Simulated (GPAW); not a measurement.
Records of electronic-structure calculations.

```xyz
4
Lattice="-2.101 2.992 3.538 2.100 -2.992 3.538 2.100 2.992 -3.538" Properties=species:S:1:pos:R:3 pbc="T T T" subject="Quasiparticle gap of RbO (Immm) in GPAW" method="DFT, LDA, plane waves, PAW (and 1 further level or step)" program="GPAW 26.7.0" settings_of_one_run="cutoff 600 eV, GPAW PAW setups 1.2.1 data release, 4×4×4 k-mesh, nbands 61" cost="3 runs, 96 s in all on 4 MPI ranks of Arm Neoverse V2, shared host (the runs of this entry)" notes="The database entry behind the starting cell has ideal inner coordinates that were not refined. The cell and positions come from the Crystallography Open Database and are kept as given unless a step says otherwise. Limits: no spin-orbit coupling. Only 1 of the mesh’s irreducible points was corrected, so a valley elsewhere could overtake. Bands and cutoff are finite, so the gap is not at the basis limit. The miss can reach some tenths of an eV and take either sign; the mesh is an error of its own." lda_gap="1.52 eV, indirect" g0w0_gap_on_the_mesh="3.67 eV" g0w0_gap_over_the_zone_rigid_shift="3.58 eV" gw_settings="4×4×4 mesh, 51 bands, screening to 40 eV, Godby-Needs plasmon pole" known_limits="not at the basis limit; no spin-orbit coupling"
Rb    0.000    0.000    5.306
Rb    0.000    0.000    1.769
O     0.000    3.739    0.000
O     0.000    2.244    0.000
```

[Paths, hosts, dates, memory and timing lines, banners, echoed tables and standing remarks are left out of the program output.]

[Logs are printed without paths, hosts, clocks, repeated set-up lines and the standing remarks that a program may print on its own settings, such as how far it seeks lower states.]

[Runs of the session that timed out or met a known fault of the program may be left out.]

[Hosts, paths, dates, database ids (printed as entryN), source tags and the programs' standing remarks are cut or masked in the printed files.]
